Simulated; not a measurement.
# The valence band of Li2CoSnS4 as photoemission sees it, part 2 of 3

What would valence photoemission of Li2CoSnS4 look like, and what sets its shape? Spin–orbit coupling is left out of the bands throughout.

DFT, r2SCAN, plane-wave PAW, default files, scalar-relativistic (the session's first sound run).

So far: The starting structure; The base run.

In doubt: on Fe and Co compounds r2SCAN can change the orbital order between nearby geometries, unless the shell is half filled, which bears on forces and vibrations.

### Step 2. The base run (continued)

Simulated valence spectra by photon energy, shown to 13 eV, since a deeper line would dwarf them at some energies; the 100 % can be that line's tail at the edge; this run's widths, added to any smearing of the DOS itself: Gaussian 0.3 eV, Lorentzian 0.2 eV. Table of intensity by binding energy, zero at the valence-band maximum; values in % of the maximum within 13 eV:

```csv
binding energy (eV),21.2 eV,100 eV,900 eV,1486.7 eV,9251.7 eV
-1.0,1.74,2.59,1.11,0.643,0.141
-0.5,3.53,6.17,2.47,1.37,0.245
0.0,21.5,53.9,19.4,10.1,1.25
0.5,57.2,90.2,36.3,20.1,3.13
1.0,74.3,75.1,35.1,20.6,3.72
1.5,97.9,93.5,44.8,26.6,5.16
2.0,94.5,94.6,44.8,26.6,5.59
2.5,83.5,79.1,39.0,23.8,6.17
3.0,58.9,62.0,30.4,19.0,6.44
3.5,71.8,91.3,41.8,25.7,8.95
4.0,70.3,95.8,42.8,26.2,9.51
4.5,28.1,30.9,15.3,9.93,4.50
5.0,4.22,4.93,2.51,1.65,0.846
5.5,2.22,2.54,1.49,1.07,0.827
6.0,2.44,2.47,2.03,1.71,2.17
6.5,18.6,15.6,18.1,17.0,27.2
7.0,5.97,5.22,5.69,5.26,8.18
7.5,1.11,1.16,1.07,0.923,1.14
8.0,0.622,0.741,0.671,0.565,0.571
8.5,0.442,0.593,0.572,0.485,0.438
9.0,0.344,0.529,0.567,0.492,0.425
9.5,0.280,0.518,0.628,0.562,0.487
10.0,0.234,0.564,0.779,0.719,0.642
10.5,0.200,0.715,1.11,1.06,0.982
11.0,0.174,1.16,2.00,1.95,1.88
11.5,-,3.36,6.15,6.10,6.04
12.0,-,38.6,72.2,72.1,71.9
12.5,-,25.4,48.1,48.2,48.8
```

Maxima picked by a test of local sharpness, so broad peaks and shoulders can be missing; peaks within 0.45 eV of a curve's cut are left out. Valence peaks, by row:

```csv
photon energy (eV),binding energy (eV),height (% of the maximum within 13 eV),main shell,its share (%)
21.2,6.623,23.32,S 3p,95.67
21.2,4.023,70.51,S 3p,72.97
21.2,3.573,72.73,S 3p,74.54
21.2,1.823,97.16,S 3p,87.73
21.2,1.323,100,S 3p,89.61
100,21.97,190.6,Sn 4d,99.5
100,13.22,18.01,S 3s,83.92
100,12.17,53.41,S 3s,90.71
100,6.623,19.54,S 3p,51.78
100,3.673,99.94,Co 3d,74.61
100,1.873,97.21,Co 3d,59.44
100,0.3231,100,Co 3d,85.11
900,21.97,845.4,Sn 4d,99.86
900,13.22,33.95,S 3s,84.36
900,12.17,100,S 3s,91.81
900,6.623,22.7,Sn 5s,34.17
900,3.673,44.19,Co 3d,53.13
900,1.873,45.94,S 3p,55.56
900,1.373,45.22,S 3p,59.38
900,0.3731,37.78,Co 3d,69.08
1487,21.97,710.9,Sn 4d,99.85
1487,13.22,34.56,S 3s,83.13
1487,12.17,100,S 3s,92.12
1487,6.623,21.36,Sn 5s,44
1487,3.623,26.77,Co 3d,41.37
1487,1.873,27.22,S 3p,59.53
1487,0.4231,20.43,Co 3d,58.33
9252,21.97,169.8,Sn 4d,99.47
9252,13.22,42.68,S 3s,67.51
9252,12.17,100,S 3s,92.38
9252,6.623,34.27,Sn 5s,76.53
9252,4.073,9.742,Sn 5p,44.28
9252,2.823,6.998,S 3p,26.87
```

The intensity has structure finer than the step of the table below, so its rows give means over 1 eV, whole bins alone (the curve runs from -23.5 to 1.40 eV). Peaks (eV: height): Co L-alpha -3.8: 99.8, -0.4: 98.5; S K-beta -1.7: 99.9; S K-beta, E along x -1.5: 98.9; S K-beta, E along y -1.6: 106; S K-beta, E along z -1.9: 98.0.

Shapes are the site's partial DOS without matrix elements, which overweights lines from ligand s bands. Intensity against emission energy less the core level's binding energy, zero at the valence-band maximum; means over each step; values in % of the unpolarised maximum:

```csv
emission energy less the core level's binding energy (eV),Co L-alpha,S K-beta,"S K-beta, E along x","S K-beta, E along y","S K-beta, E along z","S L2,3"
-22,0.0823,0.568,0.564,0.567,0.573,0.480
-21,0.0886,0.210,0.210,0.210,0.211,0.0224
-20,0.0991,0.143,0.143,0.143,0.144,0.0150
-19,0.112,0.149,0.149,0.148,0.149,0.0189
-18,0.129,0.165,0.165,0.165,0.166,0.0260
-17,0.150,0.190,0.190,0.189,0.191,0.0390
-16,0.180,0.226,0.226,0.224,0.228,0.0661
-15,0.229,0.290,0.289,0.286,0.295,0.144
-14,0.414,0.596,0.588,0.569,0.630,3.37
-13,1.22,1.11,1.11,1.04,1.19,25.1
-12,2.39,0.699,0.694,0.658,0.744,58.0
-11,0.650,0.615,0.615,0.609,0.620,0.887
-10,0.598,0.785,0.788,0.787,0.781,0.157
-9,0.779,1.16,1.16,1.17,1.14,0.0785
-8,1.19,2.27,2.28,2.33,2.19,0.0695
-7,3.26,10.4,10.5,10.9,9.70,3.01
-6,4.24,9.09,9.33,9.31,8.64,1.33
-5,15.7,14.9,15.6,14.6,14.5,0.117
-4,83.2,53.4,53.1,53.0,54.1,1.21
-3,74.1,71.7,70.4,67.5,77.3,1.64
-2,80.2,95.7,94.3,96.5,96.2,1.09
-1,80.4,79.7,81.7,82.1,75.3,0.622
0,65.2,27.4,27.4,28.7,26.1,0.168
```

Sums over each group's atoms; left-over states aren't shared out by site. Site centres, by row:

```csv
group,element,shell,occupied states,centre of occupied part (eV),centre up to the window's top (eV)
Sn1,Sn,5s,2.298,-8.61,-3.6
Sn1,Sn,5p,3.832,-6.178,1.366
Sn1,Sn,4d,19.98,-21.86,-21.84
Co3,Co,4s,1.168,-6.535,2.349
Co3,Co,3d,14.89,-2.26,-1.104
S5,S,3s,3.491,-11.65,-9.768
S5,S,3p,9.85,-2.425,-1.305
S7,S,3s,3.478,-11.76,-9.813
S7,S,3p,9.869,-2.522,-1.393
S9,S,3s,3.475,-11.76,-9.784
S9,S,3p,9.901,-2.514,-1.401
S11,S,3s,3.466,-11.78,-9.791
S11,S,3p,9.904,-2.536,-1.428
Li13,Li,2s,0.7859,-7.37,3.104
Li15,Li,2s,0.7684,-7.052,3.765
```

Window up to 9.8 eV. Shell moments, by row:

```csv
element,shell,occupied states an atom,centre of occupied part (eV),rms width of occupied part (eV),centre up to the window's top (eV),rms width up to the window's top (eV)
Sn,5s,1.149,-8.61,3.43,-3.6,6.659
Sn,5p,1.916,-6.178,4.236,1.366,6.28
Sn,4d,9.991,-21.86,1.271,-21.84,1.448
Co,4s,0.5839,-6.535,4.179,2.349,6.921
Co,4p*,0.1398,-2.351,2.097,7.535,2.161
Co,3d,7.444,-2.26,1.714,-1.104,2.561
S,3s,1.739,-11.74,2.526,-9.789,5.974
S,3p,4.941,-2.499,1.802,-1.382,3.261
Li,2s,0.3886,-7.213,5.077,3.452,7.333
Li,2p*,0.1262,-2.124,1.598,7.564,2.075
```

Spin density in the ac plane at fractional y = 0.163, with atoms of Sn and S and Li within 0.2 Å of it.

Ten even steps from '_' (-0.004 e/Å³) to '@' (0.066 e/Å³), each cell a mean:
```
..______....______________..::......
..______..________________....::::..
..______________________..::--==--::
..________....__________..::----::..
______........________............__
__............________........______
....::::......______________________
....::......________________________
........________..........________..
....__________....::::....________..
____________..::----::....__________
________....::--==--::..____________
______..::--....::::..______________
______..----::::::..________________
______..--====::..__________________
________..::....____________________
....________________________________
++==..__________________....____..--
@@==______________..........__..==%%
++..__________________....__..--##@@
______________________..____..--==--
__....______________________......__
--::..__________________________..::
--..________________________..::--==
```
Columns run along a (6.3 Å), rows up along c (10.2 Å). Atoms in or near the plane, at fractional coordinates: Sn at (0.25, 0.95), S at (0.37, 0.45), S at (0.88, 0.96), Li at (0.74, 0.45).

Valence density in the ac plane at fractional y = 0.163, with atoms of Sn and S and Li within 0.2 Å of it. It is the smooth field of the valence electrons, not physical close to the nuclei.

Values in e/Å³, 13 rows by 16 columns, each cell a mean:
```
 1  1  2  9 12  5  1  0  0  0  0  0  1  1  1  1
 0  1  2  3  2  0  0  0  0  0  0  1  1  1  1  0
 0  0  0  0  0  0  0  0  0  0  0  0  0  0  0  0
 0  0  0  0  0  0  0  0  0  0  0  0  0  0  0  0
 0  0  0  0  0  0  0  0  0  0  0  0  0  0  0  0
 0  0  0  0  0  0  0  1  1  0  0  0  0  0  0  0
 0  0  0  0  1  1  1  1  1  0  0  1  3  1  0  0
 0  0  0  1  1  1  1  1  0  0  1  4  3  0  0  0
 0  0  0  1  1  1  0  0  0  0  0  0  0  0  0  0
 0  0  0  0  0  0  0  0  0  0  0  0  0  0  0  0
 0  0  0  0  0  0  0  0  0  0  0  0  0  0  0  0
 0  0  0  0  0  0  0  0  0  0  0  0  0  0  0  0
 1  1  0  1  3  3  2  0  0  0  0  0  0  1  1  1
```
Columns run along a (6.3 Å), rows up along c (10.2 Å). Atoms in or near the plane, at fractional coordinates: Sn at (0.25, 0.95), S at (0.37, 0.45), S at (0.88, 0.96), Li at (0.74, 0.45).

Electrostatic potential energy in the ac plane at fractional y = 0.163, with atoms of Sn and S and Li within 0.2 Å of it. With pseudopotentials it is smooth inside the atoms' cores, unlike the true potential.

Ten even steps from '_' (-30 eV) to '@' (10 eV), each cell a mean:
```
--**++##@@@@%%==##@@@@@@@@##..__..__
**++++@@@@%%++**%%@@@@@@%%==______::
##==++%%**==**%%@@@@@@@@##--__..==##
##++====++##%%@@@@@@@@@@%%****##%%%%
%%######%%@@@@@@@@@@@@@@@@@@@@@@@@%%
@@%%%%%%@@@@@@@@@@@@@@@@@@@@@@@@@@@@
@@@@@@@@@@@@@@@@@@@@@@@@@@@@@@@@@@@@
@@@@@@@@@@@@@@@@@@@@@@@@@@@@@@@@@@@@
@@@@@@@@@@@@@@@@@@@@@@@@@@@@@@@@@@@@
@@@@@@@@@@@@@@@@%%%%@@@@@@@@@@@@@@@@
@@@@@@@@@@@@%%**==++%%@@@@@@%%%%%%@@
@@@@@@@@@@##--____--##@@%%**==++##@@
@@@@@@@@##..__..__==%%%%++....==%%@@
@@@@@@%%--__..__--%%%%**::__--##@@@@
@@@@@@##..__..==%%@@%%++==++##@@@@@@
@@@@@@##++++##@@@@@@%%%%%%%%@@@@@@@@
@@@@%%%%%%@@@@@@@@@@@@@@@@@@@@@@@@@@
%%%%%%@@@@@@@@@@@@@@@@@@@@@@@@@@@@@@
%%%%@@@@@@@@@@@@@@@@@@%%@@@@@@@@@@%%
%%@@@@@@@@@@@@@@@@@@%%%%@@@@@@@@%%%%
@@@@@@@@@@@@@@%%%%%%%%@@@@@@@@@@%%%%
%%%%@@@@%%####**##%%@@@@@@@@@@@@@@%%
==##%%%%**======++%%@@@@@@@@@@%%**==
..**##++**%%%%==++%%@@@@@@@@##::____
```
Columns run along a (6.3 Å; values clipped at the 3rd and 97th percentile), rows up along c (10.2 Å). Atoms in or near the plane, at fractional coordinates: Sn at (0.25, 0.95), S at (0.37, 0.45), S at (0.88, 0.96), Li at (0.74, 0.45).

The spectra weight each projected shell by its atomic cross section (Dirac–Hartree–Slater) and angular factor, for unpolarised light with the analyser at 90° from the beam. Broadening, on top of any smearing of the DOS itself: a Gaussian of 0.3 eV and a Lorentzian of 0.2 eV plus 0 times the binding energy (full widths), Fermi edge at 77 K. Curves are cut 10 eV under the photon energy, above any shell that the free atom's threshold puts out of reach, or at the lower edge of the window: 11.1 eV at 21.2 eV, 23.5 eV at 100 eV, 23.5 eV at 900 eV, 23.5 eV at 1486.7 eV and 23.5 eV at 9251.7 eV. A star in tables and legends marks shells that hold the states left over by the projection (0.8 % of the filled ones), a stand-in for orbitals that the files don't project on. Dipole terms alone, which is rough above 3 keV; no background, satellites or final-state effects.

How the area divides among the shells (%):

```csv
shell,21.2 eV,100 eV,900 eV,1486.7 eV,9251.7 eV
Sn 5s,0.0,0.4,1.0,1.5,10.6
Sn 5p,3.3,0.1,0.9,1.4,4.8
Sn 4d,0.0,19.8,64.2,67.1,41.3
Co 4s,0.1,0.2,0.3,0.4,1.8
Co 3d,13.0,47.7,10.9,6.5,0.9
S 3s,0.0,8.3,11.4,14.2,36.8
S 3p,82.7,23.5,11.3,8.9,3.7
```

At this level the gap is 1.62 eV on the path.

### Step 3. With a Hubbard U

This step: DFT, r2SCAN+U, plane-wave PAW, default files, scalar-relativistic.

Semilocal functionals spread d and f electrons too much; a Hubbard U localises them.

Input file input.yaml:

```yaml
crystal:
  lattice:
    - [6.3432, 0.0, 0.0]
    - [0.0, 6.7184, 0.0]
    - [-6.3415369665, 0.0, 7.9403998258]
  atoms:
    - { symbol: Sn, position: [0.25122, 0.82747, 0.45221] }
    - { symbol: Sn, position: [0.25122, 0.17253, 0.95221] }
    - { symbol: Co, position: [0.006, 0.67271, 0.7065], spin: 2.0 }
    - { symbol: Co, position: [0.006, 0.32729, 0.2065], spin: 2.0 }
    - { symbol: S, position: [0.1322, 0.658, 0.2082] }
    - { symbol: S, position: [0.1322, 0.342, 0.7082] }
    - { symbol: S, position: [0.3679, 0.163, 0.4502] }
    - { symbol: S, position: [0.3679, 0.837, 0.9502] }
    - { symbol: S, position: [0.8795, 0.817, 0.4564] }
    - { symbol: S, position: [0.8795, 0.183, 0.9564] }
    - { symbol: S, position: [0.6272, 0.6703, 0.6985] }
    - { symbol: S, position: [0.6272, 0.3297, 0.1985] }
    - { symbol: Li, position: [0.515, 0.34, 0.707] }
    - { symbol: Li, position: [0.515, 0.66, 0.207] }
    - { symbol: Li, position: [0.743, 0.8374, 0.947] }
    - { symbol: Li, position: [0.743, 0.1626, 0.447] }
magnetization:
  spin_polarized: true
kpoints:
  mp_grid: { grid: [4, 4, 4] }
  band_path:
    path:
      - [0.0, 0.0, 0.0]
      - [0.0, 0.5, 0.0]
      - [0.0, 0.5, 0.5]
      - [0.0, 0.0, 0.5]
      - [0.0, 0.0, 0.0]
      - [-0.5, 0.0, 0.5]
      - [-0.5, 0.5, 0.5]
      - [0.0, 0.5, 0.0]
      - [-0.5, 0.5, 0.0]
      - [-0.5, 0.0, 0.0]
    npoints: 6
scf:
  occupations: { method: fermi_dirac, width: 0.02 }
  n_extra_bands: 36
hamiltonian:
  xc: r2scan
  pseudopotentials: { kind: paw }
  hubbard: [{ species: Co, l: d, u_eff: 1.6 }]
output:
  forces: true
  stress: true
  dos:
    projected: true
    de: 0.05
    e_range: [-28, 12]
    nscf_kmesh: { grid: [8, 6, 6] }
  fatbands: true
```

The run is started by

```console
$ dft run input.yaml --threads 4 --pin off --max-ram 8192MiB --backend cpu --events-out ev --progress --plain --runs-dir out
```

Numbers of over 12 decimals in the logs are rounded to 6 here.

The log of the run:

```text
Sn: projections on atomic orbitals take those of the free atom [Kr] 4d10 5s2 5p2, of charge +0.00 (hamiltonian.pseudopotentials.projection_atoms); the dataset's partial waves leave at most 5.0e-6 of an orbital's norm unspanned inside its sphere
Co: projections on atomic orbitals take those of the free atom [Ne] 3s2 3p6 3d7 4s2, of charge +0.00 (hamiltonian.pseudopotentials.projection_atoms); the dataset's partial waves leave at most 1.4e-6 of an orbital's norm unspanned inside its sphere
S: projections on atomic orbitals take those of the free atom [Ne] 3s2 3p4, of charge +0.00 (hamiltonian.pseudopotentials.projection_atoms); the dataset's partial waves leave at most 1.6e-7 of an orbital's norm unspanned inside its sphere
Li: projections on atomic orbitals take those of the free atom 1s2 2s1, of charge +0.00 (hamiltonian.pseudopotentials.projection_atoms); the dataset's partial waves leave at most 8.9e-11 of an orbital's norm unspanned inside its sphere
scf.n_extra_bands = 36 over 61 filled bands (N_el = 122.0): the run solves 97 bands
Engine: dft, aarch64-unknown-linux-gnu
Pseudopotentials: kind: paw
Pseudopotential: Sn, paw, valence charge 14, recommended cutoff 500 eV (meta_gga), Sn.paw
Pseudopotential: Co, paw, valence charge 17, recommended cutoff 500 eV (meta_gga), Co.paw
Pseudopotential: S, paw, valence charge 6, recommended cutoff 500 eV (meta_gga), S.paw
Pseudopotential: Li, paw, valence charge 3, recommended cutoff 500 eV (meta_gga), Li.paw
Functional definition: r2SCAN
  parameter k0 = 0.174
  parameter k1 = 0.065
  parameter a1 = 4.9479
  exchange = r2scan_x(k0 = k0, k1 = k1, a1 = a1)
  correlation = r2scan_c
Crystal: 16 atoms, lattice volume = 338.389 Å³
Basis set: ecut = 500 eV, 8587 PW (Γ), exchange–correlation on 192×200×300 points (64 copies of the dense FFT grid, shifted against one another)
Bands: 97, of which v1, the nominal top of the filled ones, is band 61 counted from 1 (60 counted from 0)
Symmetry: 2 space group operations
Space group: Pc (ITA 7), of the structure as read, at distance tolerance 7.0e-5 Å
Magnetic group: BNS 7.24 (UNI 31), of the structure as read, at distance tolerance 7.0e-5 Å
k-points: 30 of 64 (time reversal used)
Non-local potential: Sn, projectors of the file, l = 0: 2, l = 1: 2, l = 2: 2, l = 3: 2
Non-local potential: Co, projectors of the file, l = 0: 3, l = 1: 2, l = 2: 3, l = 3: 1
Non-local potential: S, projectors of the file, l = 0: 2, l = 1: 2, l = 2: 2
Non-local potential: Li, projectors of the file, l = 0: 3, l = 1: 2, l = 2: 1
PAW form: soft (Blöchl's): semilocal exchange-correlation on the pseudo side does not see the compensation charge
PAW frozen core: Sn, regenerated for the run's functional (the file was generated under x = pbe(κ = 0.804, μ = 0.219515), c = pbe(β = 0.066725))
[...]
SCF iter   8: F=—  HF=-30421.101685 eV  |F-HF|=—  |Δ(HF+E_count)|=   1.08e-1  Δρ=7.23e-4 (↑3.68e-4 ↓7.23e-4)  dr2=4.13e-3  dr2_τ=8.23e-5  dr2_m=2.17e-4  M=6.000 μB ∫|m|=6.080 μB  β_m=1.00  ethr=1.98e-5  ⟨swp⟩=2.0  Hψ=10298  notcnv=0  defer=1686  κ⁻¹=4.9e-7(r=7)
SCF iter   9: F=—  HF=-30421.158499 eV  |F-HF|=—  |Δ(HF+E_count)|=   5.68e-2  Δρ=3.39e-4 (↑3.39e-4 ↓2.91e-4)  dr2=2.15e-4  dr2_τ=1.38e-5  dr2_m=2.52e-4  M=6.000 μB ∫|m|=6.081 μB  β_m=1.00  ethr=3.39e-6  ⟨swp⟩=2.0  Hψ=8809  notcnv=0  defer=1686  κ⁻¹=7.0e-8(r=8)
SCF iter  10: F=—  HF=-30421.188969 eV  |F-HF|=—  |Δ(HF+E_count)|=   3.05e-2  Δρ=4.52e-4 (↑1.93e-4 ↓4.52e-4)  dr2=3.53e-4  dr2_τ=6.13e-6  dr2_m=2.82e-4  M=6.000 μB ∫|m|=6.083 μB  β_m=1.00  ethr=1.76e-7  ⟨swp⟩=2.7  Hψ=8202  notcnv=0  defer=1686  κ⁻¹=1.1e-7(r=8)
[...]
spin-set hold released at iteration 12 (site moments contracting): the magnetisation degrees of freedom join the quasi-Newton model from the next iteration; the mixer history was flushed
[...]
SCF iter  23: F=—  HF=-30421.227256 eV  |F-HF|=—  |Δ(HF+E_count)|=   1.13e-5  Δρ=1.21e-5 (↑1.13e-5 ↓1.21e-5)  dr2=9.60e-7  dr2_τ=9.30e-9  dr2_m=7.05e-9  M=6.000 μB ∫|m|=6.085 μB  β_m=1.20  ethr=7.55e-10  ⟨swp⟩=2.5  Hψ=8493  notcnv=0  defer=1686  κ⁻¹=4.8e-4(r=8)
SCF iter  24: F=—  HF=-30421.227258 eV  |F-HF|=—  |Δ(HF+E_count)|=   1.87e-6  Δρ=5.85e-6 (↑4.51e-6 ↓5.85e-6)  dr2=1.39e-7  dr2_τ=2.81e-9  dr2_m=4.93e-9  M=6.000 μB ∫|m|=6.085 μB  β_m=1.20  ethr=7.55e-10  ⟨swp⟩=2.0  Hψ=7700  notcnv=0  defer=1686  κ⁻¹=8.5e-4(r=8)
SCF iter  25: F=—  HF=-30421.227259 eV  |F-HF|=—  |Δ(HF+E_count)|=   9.11e-7  Δρ=4.05e-6 (↑2.80e-6 ↓4.05e-6)  dr2=4.55e-8  dr2_τ=8.97e-10  dr2_m=4.34e-9  M=6.000 μB ∫|m|=6.085 μB  β_m=1.20  ethr=8.20e-11  ⟨swp⟩=14.3  Hψ=37695  notcnv=0  κ⁻¹=8.8e-4(r=8)
SCF iter  26: F=—  HF=-30421.227259 eV  |F-HF|=—  |Δ(HF+E_count)|=   4.04e-7  Δρ=3.39e-6 (↑2.21e-6 ↓3.39e-6)  dr2=3.37e-8  dr2_τ=5.54e-10  dr2_m=1.37e-9  M=6.000 μB ∫|m|=6.085 μB  β_m=1.20  ethr=3.73e-11  ⟨swp⟩=4.1  Hψ=15573  notcnv=0  κ⁻¹=2.1e-3(r=8)
SCF iter  27: F=-30421.227259 eV  HF=-30421.227259 eV  |F-HF|=1.07e-7  |Δ(HF+E_count)|=   1.34e-7  Δρ=3.12e-6 (↑2.05e-6 ↓3.12e-6)  dr2=2.20e-8  dr2_τ=4.34e-10  dr2_m=9.78e-10  M=6.000 μB ∫|m|=6.085 μB  ethr=2.76e-11  ⟨swp⟩=3.0  Hψ=13380  notcnv=0
SCF 1 converged in 27 iterations: F = -30421.227259 eV  dr2 = 2.20e-8
[...]
Symmetry: 1 space group operations
k-points: 36 of 64 (time reversal used)
[...]
Starting moments: Σ|m| = 4 μB on 2 of 16 sites; this step starts from the density that it was given
[...]
spin=Collinear: Resta preconditioning applied to the charge; magnetization (m = ρ↑ − ρ↓) channel mixes plain (no charge-response kernel on spin).
[...]
an SCF along what the orbitals of the run's state read of its open shells (or to have them read: on a GPU, or by another smearing), with 1 of the crystal's symmetry operations given up (36 k-points in place of 30), reached no lower state that the run goes on to. This is no proof of a minimum
this state was not tested for a lower state beside it, because the mixer in use, unlike msr1, does not test its closes by its own steps (another_mixer; see scf.mixing.algorithm and scf.lower_state_search)
NSCF: frozen V_eff on 55 k-points
NSCF: frozen V_eff on 104 k-points
```

It took 17 min on 4 threads of Arm Neoverse V2, shared host; peak memory 6.7 GiB.

The run was cut off at its time limit.

(Part 2 of 3 ends here.)

[Logs are printed without paths, hosts, clocks, repeated set-up lines and the standing remarks that a program may print on its own settings, such as how far it seeks lower states.]

[Hosts, paths, dates, database ids (printed as entryN), source tags and the programs' standing remarks are cut or masked in the printed files.]

[Maps of the electrostatic potential energy from the program leave out the sawtooth potential of an applied field or a dipole correction, so their vacuum need not be flat; work functions include it.]

[Peak lists hold at most the 14 tallest peaks of each spectrum; further lines can be left out.]
